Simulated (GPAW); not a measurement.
# TlF (Fmmm): the F K absorption edge, part 3 of 3

What does one-electron theory with a core hole give for the F K edge of TlF (Fmmm)?

GPAW 26.7.0; X-ray absorption from dipole matrix elements to empty bands, plane-wave PAW PBE.

So far. Step 5 (Spectrum with FCH, F atom 2): The hole costs E(hole) − E(ground) = 686.80 eV, and the lowest empty level of the hole cell on the spectrum's mesh lies at 5.06 eV, which puts the zero at 691.86 eV. One term is added: -9.97 eV, since the hole is spin-paired here and a spin-polarised one costs that much less in the free atom (computed apart). The photon energy is then 681.89 eV. The functional and the charged cell's background leave an error of a few eV in such absolute values.

The database entry behind the starting cell is an old determination (1935), so it need not match the best structure at ambient conditions.

### Step 8. Spectrum with FCH, F atom 2

A smaller cell brings the holes closer; here they are 4.1 Å apart.

Changed against the first core-hole run: supercell atoms from 8 to 4; the field's mesh follows (4×4×4 to 5×5×4).

The input, xas.py:

```python
import numpy as np
from ase import Atoms
from ase.parallel import parprint, paropen
from gpaw import GPAW, PW, FermiDirac, Mixer, MixerDif, setup_paths
from gpaw.test import gen
setup_paths.insert(0, '.')
gen('F', name='fch1s', xcname='PBE', corehole=(1, 0, 1), write_xml=True)
from gpaw.mpi import world
world.barrier()

atoms = Atoms('Tl2F2',
    cell=[[0, -2.7475, -3.04],
     [0, -2.7475, 3.04],
     [-5.18, 0, 0]],
    scaled_positions=[[0, 0, 0],
     [0.5, 0.5, 0.5],
     [0, 0, 0.5],
     [0.5, 0.5, 0]],
    pbc=True)
atoms.calc = calc = GPAW(legacy_gpaw=True, mode=PW(500, force_complex_dtype=True), xc='PBE', setups={2: 'fch1s'},
    kpts={'size': (5, 5, 4), 'gamma': True}, occupations=FermiDirac(0.02),
    charge=0, mixer=Mixer(0.1, 5, 50), maxiter=150,
    convergence={'density': 0.0001, 'eigenstates': 1e-6}, txt='scf.txt')
energy = atoms.get_potential_energy() + calc.get_reference_energy()
ef = calc.get_fermi_level()
out = dict(energy=energy, fermi=ef, forces=atoms.get_forces().tolist())
parprint(f'all-electron energy {energy:.4f} eV, Fermi level {ef:.4f} eV')
ev = np.array([[calc.get_eigenvalues(k, s) for k in range(len(calc.get_ibz_k_points()))] for s in range(calc.get_number_of_spins())])
out['homo'], out['lumo'], out['counts'] = ev[ev < ef].max(), ev[ev > ef].min(), sorted(set((ev < ef).sum((0, 2)).tolist()))
out['filled'] = (ev[:, 0] < ef).sum(1).tolist()

from ase.units import Ha
from gpaw.xas import dipole_matrix_elements
nb = int(calc.get_number_of_electrons() / 2) + 55
top, nb = nb, nb + 8 + nb // 12
nscf = calc.fixed_density(kpts={'size': (6, 6, 5), 'gamma': True}, nbands=nb,
    convergence={'bands': top, 'eigenstates': 5e-3}, maxiter=60, txt='nscf.txt')
cell = atoms.cell.array
ops = [cell.T @ U.T @ np.linalg.inv(cell.T) for U in nscf.wfs.kd.symmetry.op_scc]
filled = [20]  # bands filled in the ground state, by spin
E = np.arange(-6, 34, 0.1)
fwhm = np.interp(E, [4, 25], [0.9, 3.5])
Y, X, zero, highest = 0, 0, 1e9, 1e9
for spin in range(nscf.get_number_of_spins()):
    wfs = nscf.wfs
    mine = wfs.bd.get_slice()  # this rank's bands
    A = dipole_matrix_elements(wfs.setups[2])
    eps = np.zeros((wfs.kd.nibzkpts, nb))
    d = np.zeros((3, A.shape[1], wfs.kd.nibzkpts, nb), complex)
    for kpt in wfs.kpt_u:
        if kpt.s == spin and 2 in kpt.P_ani:
            eps[kpt.k, mine] = kpt.eps_n * Ha
            d[:, :, kpt.k, mine] = (kpt.weight * wfs.nspins / 2) ** 0.5 * np.inner(A, kpt.P_ani[2])
    world.sum(eps)
    world.sum(d)
    T = np.einsum('amkn,bmkn->abkn', d, d.conj()).real
    T = sum(np.einsum('ai,ijkn,bj->abkn', R, T, R) for R in ops) / len(ops)
    empty = np.ones_like(eps, bool) & (np.arange(nb) >= filled[spin])
    zero, highest = min(zero, eps[empty].min()), min(highest, eps[:, top - 1].min())
    lines = [(eps, T, empty)] if spin == 0 else lines + [(eps, T, empty)]
for eps, T, empty in lines:
    f = np.einsum('aakn->akn', T).reshape(3, -1)
    x = eps.ravel() - zero
    w = np.interp(x, E, fwhm) / 2.35482
    g = np.exp(-0.5 * ((E[:, None] - x) / w) ** 2) / (w * (2 * np.pi) ** 0.5)
    Y = Y + (f * empty.ravel()) @ g.T
    X = X + (f * ~empty.ravel()) @ g.T
out.update(E=E.round(2).tolist(), xas=Y.tolist(), xes=X.tolist(), zero=zero, valid=highest - zero, nk=len(eps), nb=nb)
for i in range(0, len(E), 10):
    parprint(f'{E[i]:7.2f}', *(f'{v:10.3e}' for v in Y[:, i]))
import json
with paropen('out.json', 'w') as f:
    json.dump(out, f)
```

On the command line:

```bash
$ OMP_NUM_THREADS=1 mpirun -n 4 gpaw python xas.py
```

Numbers of over 12 decimals in the logs are rounded to 6 here.

Log:

```text
Input parameters:
  convergence: {density: 0.0001,
                eigenstates: 1e-06}
  kpts: {gamma: True,
         size: (5, 5, 4)}
  maxiter: 150
  mixer: {backend: pulay,
          beta: 0.1,
          method: separate,
          nmaxold: 5,
          weight: 50}
  mode: {ecut: 500.0,
         force_complex_dtype: True,
         name: pw}
  occupations: {fixmagmom: False,
                name: fermi-dirac,
[...]
*p    :    -0.207400
*d    :     0.000000
--------------------------------

Diagonalizing with gridspacing h=0.050

state   all-electron     PAW
-------------------------------
2s:      -1.892673    -1.894840
2p:      -1.207400    -1.210195
*d:                   -0.059772
*f:                   -0.013415
-------------------------------
all-electron energy -1104846.3048 eV, Fermi level 4.1149 eV
[...]
32.00  2.501e-05  2.566e-05  4.051e-05
  33.00  2.637e-05  3.043e-05  4.078e-05
[key lines of the parts left out:]
Converged after 15 iterations.
Dipole moment: (0.000000, 0.000000, -0.000000) |e|*Ang
Free energy:    -36.227451
Fermi level: 4.11493
```

Wall time 24 s (4 MPI ranks of Intel Xeon Platinum 8375C at 2.90GHz (Ice Lake), shared host); peak memory 0.27 GiB; 95 s of CPU time.

These settings depart from the first run's and aren't meant as converged.

The scaled spectrum changes by 10 % r.m.s. The highest intensity below 16 eV goes from 15.4 eV (1.95) to 15.4 eV (1.81).

| E (eV) | first run | this run |
| --- | --- | --- |
| -2.0 | 0.00 | 0.00 |
| -0.5 | 0.01 | 0.01 |
| 1.0 | 0.95 | 0.89 |
| 2.5 | 1.17 | 1.08 |
| 4.0 | 1.15 | 1.35 |
| 5.5 | 0.68 | 0.69 |
| 7.0 | 0.21 | 0.20 |
| 8.5 | 0.17 | 0.13 |
| 10.0 | 0.57 | 0.49 |
| 11.5 | 1.09 | 1.07 |
| 13.0 | 1.40 | 1.40 |
| 14.5 | 1.79 | 1.70 |
| 16.0 | 1.87 | 1.76 |
| 17.5 | 1.24 | 1.33 |
| 19.0 | 0.85 | 0.97 |
| 20.5 | 1.05 | 1.14 |
| 22.0 | 1.28 | 1.33 |
| 23.5 | 1.12 | 1.16 |
| 25.0 | 0.94 | 0.97 |
| 26.5 | 0.97 | 1.03 |
| 28.0 | 1.05 | 1.12 |
| 29.5 | 1.06 | 1.06 |
| 31.0 | 1.12 | 1.07 |

### Step 9. Supercell without a hole, the energy reference

The cell and mesh change for the next run, so it gets a reference energy of its own.

The input, scf.py:

```python
import numpy as np
from ase import Atoms
from ase.parallel import parprint, paropen
from gpaw import GPAW, PW, FermiDirac, Mixer, MixerDif, setup_paths
from gpaw.test import gen
setup_paths.insert(0, '.')
gen('F', name='nch1s', xcname='PBE', corehole=(1, 0, 0), write_xml=True)
from gpaw.mpi import world
world.barrier()

atoms = Atoms('Tl4F4',
    cell=[[0, -5.495, 0],
     [0, 0, 6.08],
     [-5.18, 2.7475, -3.04]],
    scaled_positions=[[0, 0, 0],
     [0.75, 0.25, 0.5],
     [0.5, 0.5, 0],
     [0.25, 0.75, 0.5],
     [0.25, 0.25, 0.5],
     [0, 0.5, 0],
     [0.75, 0.75, 0.5],
     [0.5, 0, 0]],
    pbc=True)
atoms.calc = calc = GPAW(legacy_gpaw=True, mode=PW(500, force_complex_dtype=True), xc='PBE', setups={4: 'nch1s'},
    kpts={'size': (1, 1, 1), 'gamma': True}, occupations=FermiDirac(0.02),
    charge=0, mixer=Mixer(0.1, 5, 50), maxiter=150,
    convergence={'density': 0.0001, 'eigenstates': 1e-6}, txt='scf.txt')
energy = atoms.get_potential_energy() + calc.get_reference_energy()
ef = calc.get_fermi_level()
out = dict(energy=energy, fermi=ef, forces=atoms.get_forces().tolist())
parprint(f'all-electron energy {energy:.4f} eV, Fermi level {ef:.4f} eV')
ev = np.array([[calc.get_eigenvalues(k, s) for k in range(len(calc.get_ibz_k_points()))] for s in range(calc.get_number_of_spins())])
out['homo'], out['lumo'], out['counts'] = ev[ev < ef].max(), ev[ev > ef].min(), sorted(set((ev < ef).sum((0, 2)).tolist()))
out['filled'] = (ev[:, 0] < ef).sum(1).tolist()
import json
with paropen('out.json', 'w') as f:
    json.dump(out, f)
```

On the command line:

```bash
$ OMP_NUM_THREADS=1 mpirun -n 4 gpaw python scf.py
```

Log:

```text
Input parameters:
  convergence: {density: 0.0001,
                eigenstates: 1e-06}
  kpts: {gamma: True,
         size: (1, 1, 1)}
  maxiter: 150
  mixer: {backend: pulay,
          beta: 0.1,
          method: separate,
          nmaxold: 5,
          weight: 50}
  mode: {ecut: 500.0,
         force_complex_dtype: True,
         name: pw}
  occupations: {fixmagmom: False,
                name: fermi-dirac,
[...]
warnings.warn('Using symmetrized grid: ({},{},{}).\n'.format(*N_c))
<dir> UserWarning: Using symmetrized grid: (35,35,35).

  warnings.warn('Using symmetrized grid: ({},{},{}).\n'.format(*N_c))
<dir> UserWarning: Initial realspace grid (30,32,35) inconsistent with symmetries.
  warnings.warn(
<dir> UserWarning: Using symmetrized grid: (35,35,35).

  warnings.warn('Using symmetrized grid: ({},{},{}).\n'.format(*N_c))
all-electron energy -2211069.0353 eV, Fermi level 4.3116 eV
[key lines of the parts left out:]
Converged after 11 iterations.
Dipole moment: (0.000000, -0.000000, 0.000000) |e|*Ang
Free energy:    -32.790894
Fermi level: 4.31164
```

Run time: 5 s. Hardware: 4 MPI ranks; peak memory 0.2 GiB; 19 s of CPU time.

The run finished; it serves as a test, and its numbers are not taken as the result.

### Step 10. Spectrum with FCH, F atom 2

This attempt departs from the first core-hole run: k mesh of the field to 1×1×1.

Edit xas.py of step 8 so:

```diff
@@ -10,13 +10,17 @@
 
-atoms = Atoms('Tl2F2',
-    cell=[[0, -2.7475, -3.04],
-     [0, -2.7475, 3.04],
-     [-5.18, 0, 0]],
+atoms = Atoms('Tl4F4',
+    cell=[[0, -5.495, 0],
+     [0, 0, 6.08],
+     [-5.18, 2.7475, -3.04]],
     scaled_positions=[[0, 0, 0],
-     [0.5, 0.5, 0.5],
-     [0, 0, 0.5],
-     [0.5, 0.5, 0]],
+     [0.75, 0.25, 0.5],
+     [0.5, 0.5, 0],
+     [0.25, 0.75, 0.5],
+     [0.25, 0.25, 0.5],
+     [0, 0.5, 0],
+     [0.75, 0.75, 0.5],
+     [0.5, 0, 0]],
     pbc=True)
-atoms.calc = calc = GPAW(legacy_gpaw=True, mode=PW(500, force_complex_dtype=True), xc='PBE', setups={2: 'fch1s'},
-    kpts={'size': (5, 5, 4), 'gamma': True}, occupations=FermiDirac(0.02),
+atoms.calc = calc = GPAW(legacy_gpaw=True, mode=PW(500, force_complex_dtype=True), xc='PBE', setups={4: 'fch1s'},
+    kpts={'size': (1, 1, 1), 'gamma': True}, occupations=FermiDirac(0.02),
     charge=0, mixer=Mixer(0.1, 5, 50), maxiter=150,
@@ -33,5 +37,5 @@
 from gpaw.xas import dipole_matrix_elements
-nb = int(calc.get_number_of_electrons() / 2) + 55
+nb = int(calc.get_number_of_electrons() / 2) + 106
 top, nb = nb, nb + 8 + nb // 12
-nscf = calc.fixed_density(kpts={'size': (6, 6, 5), 'gamma': True}, nbands=nb,
+nscf = calc.fixed_density(kpts={'size': (3, 3, 3), 'gamma': True}, nbands=nb,
     convergence={'bands': top, 'eigenstates': 5e-3}, maxiter=60, txt='nscf.txt')
@@ -39,3 +43,3 @@
 ops = [cell.T @ U.T @ np.linalg.inv(cell.T) for U in nscf.wfs.kd.symmetry.op_scc]
-filled = [20]  # bands filled in the ground state, by spin
+filled = [40]  # bands filled in the ground state, by spin
 E = np.arange(-6, 34, 0.1)
@@ -46,3 +50,3 @@
     mine = wfs.bd.get_slice()  # this rank's bands
-    A = dipole_matrix_elements(wfs.setups[2])
+    A = dipole_matrix_elements(wfs.setups[4])
     eps = np.zeros((wfs.kd.nibzkpts, nb))
@@ -50,5 +54,5 @@
     for kpt in wfs.kpt_u:
-        if kpt.s == spin and 2 in kpt.P_ani:
+        if kpt.s == spin and 4 in kpt.P_ani:
             eps[kpt.k, mine] = kpt.eps_n * Ha
-            d[:, :, kpt.k, mine] = (kpt.weight * wfs.nspins / 2) ** 0.5 * np.inner(A, kpt.P_ani[2])
+            d[:, :, kpt.k, mine] = (kpt.weight * wfs.nspins / 2) ** 0.5 * np.inner(A, kpt.P_ani[4])
     world.sum(eps)
```

On the command line:

```bash
$ OMP_NUM_THREADS=1 mpirun -n 4 gpaw python xas.py
```

Log:

```text
Input parameters:
  convergence: {density: 0.0001,
                eigenstates: 1e-06}
  kpts: {gamma: True,
         size: (1, 1, 1)}
  maxiter: 150
  mixer: {backend: pulay,
          beta: 0.1,
          method: separate,
          nmaxold: 5,
          weight: 50}
  mode: {ecut: 500.0,
         force_complex_dtype: True,
         name: pw}
  occupations: {fixmagmom: False,
                name: fermi-dirac,
[...]
<dir> UserWarning: Using symmetrized grid: (35,35,35).

  warnings.warn('Using symmetrized grid: ({},{},{}).\n'.format(*N_c))
all-electron energy -2210381.4811 eV, Fermi level 4.0919 eV
  -6.00  2.798e-68  9.260e-60  6.152e-60
  -5.00  1.231e-51  2.084e-43  1.385e-43
  -4.00  5.072e-37  4.988e-30  3.314e-30
  -3.00  4.166e-25  1.270e-19  8.441e-20
[...]
32.00  2.460e-05  2.989e-05  4.033e-05
  33.00  2.429e-05  3.677e-05  3.904e-05
[key lines of the parts left out:]
Converged after 14 iterations.
Dipole moment: (0.000000, 0.549509, -0.649543) |e|*Ang
Free energy:    -53.281657
Fermi level: 4.09191
```

Run time: 23 s. Hardware: 4 MPI ranks; peak memory 0.31 GiB; 91 s of CPU time.

The run finished. A setting was moved off its sound value on purpose, so it serves as a test and not as the result.

The fault put into the input: the field is made at the zone centre alone.

This run also has another mesh (3×3×3 against 5×5×5), so the 10 % r.m.s. difference can't be laid on the changed setting alone. The highest intensity below 16 eV goes from 15.4 eV (1.95) to 14.6 eV (1.83).

| E (eV) | first run | this run |
| --- | --- | --- |
| -2.0 | 0.00 | 0.00 |
| -0.5 | 0.01 | 0.03 |
| 1.0 | 0.95 | 1.10 |
| 2.5 | 1.17 | 0.79 |
| 4.0 | 1.15 | 1.35 |
| 5.5 | 0.68 | 0.58 |
| 7.0 | 0.21 | 0.17 |
| 8.5 | 0.17 | 0.23 |
| 10.0 | 0.57 | 0.59 |
| 11.5 | 1.09 | 1.18 |
| 13.0 | 1.40 | 1.50 |
| 14.5 | 1.79 | 1.83 |
| 16.0 | 1.87 | 1.70 |
| 17.5 | 1.24 | 1.22 |
| 19.0 | 0.85 | 0.83 |
| 20.5 | 1.05 | 1.05 |
| 22.0 | 1.28 | 1.26 |
| 23.5 | 1.12 | 1.09 |
| 25.0 | 0.94 | 0.91 |
| 26.5 | 0.97 | 0.98 |
| 28.0 | 1.05 | 1.09 |
| 29.5 | 1.06 | 1.07 |
| 31.0 | 1.12 | 1.10 |

### Step 11. With and without the hole

Both curves are counted from their own zero, so only the shift of weight within the empty states shows.

| E (eV) | no hole | FCH |
| --- | --- | --- |
| -2.0 | 0.00 | 0.00 |
| -1.0 | 0.00 | 0.00 |
| 0.0 | 0.21 | 0.06 |
| 1.0 | 1.73 | 0.95 |
| 2.0 | 1.66 | 1.54 |
| 3.0 | 1.63 | 0.96 |
| 4.0 | 1.82 | 1.15 |
| 5.0 | 1.34 | 0.95 |
| 6.0 | 0.62 | 0.46 |
| 7.0 | 0.18 | 0.21 |
| 8.0 | 0.13 | 0.13 |
| 9.0 | 0.23 | 0.29 |
| 10.0 | 0.37 | 0.57 |
| 11.0 | 0.59 | 0.90 |
| 12.0 | 0.88 | 1.23 |
| 13.0 | 1.08 | 1.40 |
| 14.0 | 1.27 | 1.64 |
| 15.0 | 1.55 | 1.91 |
| 16.0 | 1.59 | 1.87 |
| 17.0 | 1.21 | 1.47 |
| 18.0 | 0.85 | 1.04 |
| 19.0 | 0.75 | 0.85 |
| 20.0 | 0.86 | 0.94 |
| 21.0 | 1.02 | 1.16 |
| 22.0 | 1.06 | 1.28 |
| 23.0 | 0.97 | 1.20 |
| 24.0 | 0.84 | 1.04 |
| 25.0 | 0.77 | 0.94 |
| 26.0 | 0.77 | 0.94 |
| 27.0 | 0.80 | 1.00 |
| 28.0 | 0.82 | 1.05 |
| 29.0 | 0.80 | 1.07 |
| 30.0 | 0.78 | 1.07 |
| 31.0 | 0.82 | 1.12 |
| 32.0 | 0.89 | 1.20 |

With each curve scaled to its own mean, the area from −2 to 6 eV with the hole is 5.8 against 8.7, and the centre of weight from −1 to 20 eV moves by +1.6 eV (first and strongest maxima below 20 eV: 1.2 eV (1.84), 4.1 eV (1.83) and 15.6 eV (1.63) without the hole, 1.9 eV (1.56), 4.3 eV (1.20) and 15.4 eV (1.95) with it): the weight at the onset falls, probably as the absorber's own filled states drop away from the neighbours' empty ones and mix less with them.

### Step 12. Summary of results

| Item | Value |
| --- | --- |
| absorber and edge | F K, atom 2 of the ground-state input (counted from 1) |
| surroundings | 2 Tl at 2.59 Å, 2 Tl at 2.75 Å and 2 Tl at 3.04 Å (distorted octahedral, site symmetry mmm) |
| highest intensity below 16 eV | 15.4 eV above the zero, height 1.95 |
| photon energy of the zero, with the added terms | 681.9 eV (raw 691.9 eV; uncertain by a few eV) |

**Reading.** The F K edge of atom 2, with 2 Tl at 2.59 Å, 2 Tl at 2.75 Å and 2 Tl at 3.04 Å (distorted octahedral, site symmetry mmm), has its highest intensity of the first 16 eV at 15.4 eV above the zero, near 697 eV in photon energy (uncertain by a few eV), 1.9 times the mean level of the first 20 eV (Gaussian full width 0.9 eV up to 4 eV, rising linearly to 3.5 eV at 25 eV). With each curve scaled to its own mean, the area from −2 to 6 eV with the hole is 5.8 against 8.7, and the centre of weight from −1 to 20 eV moves by +1.6 eV (first and strongest maxima below 20 eV: 1.2 eV (1.84), 4.1 eV (1.83) and 15.6 eV (1.63) without the hole, 1.9 eV (1.56), 4.3 eV (1.20) and 15.4 eV (1.95) with it): the weight at the onset falls, probably as the absorber's own filled states drop away from the neighbours' empty ones and mix less with them. The neutral-cell energy lies +0.5 eV from the charged-cell zero, a gap made of the charged-cell error and of where the added electron settles. A cell with holes 4.1 Å apart changes the curve by 10 % r.m.s. (10 % after the best shift). At the F K edge of atom 2 polarisation matters most near 1.9 eV, where the curves differ by 2.0 on this scale. The holes are only 5.5 Å apart, so the shape is probably not converged with cell size; no larger cell was run here. The mesh is coarse (0.26 Å⁻¹ between points), so small maxima may be mesh ripples. Lifetime broadening is put in by hand, and intensities beyond about 20 eV depend on it and on the partial waves. The structure is a published determination, not relaxed.

[Banner, clock and machine lines of the logs are left out without a mark of their own.]

[Logs are printed without paths, hosts, clocks, repeated set-up lines and the standing remarks that a program may print on its own settings, such as how far it seeks lower states.]

[Hosts, paths, dates, database ids (printed as entryN), source tags and the programs' standing remarks are cut or masked in the printed files.]

[Lists of maxima count a maximum above −3 eV only where it reaches 4 % of the highest in the window and stands out from its surroundings by 2 % of it (1.5 % where it reaches 55 %); shoulders and weaker maxima are passed over, and of the rest the first, up to two pre-edge ones and the few strongest are named.]
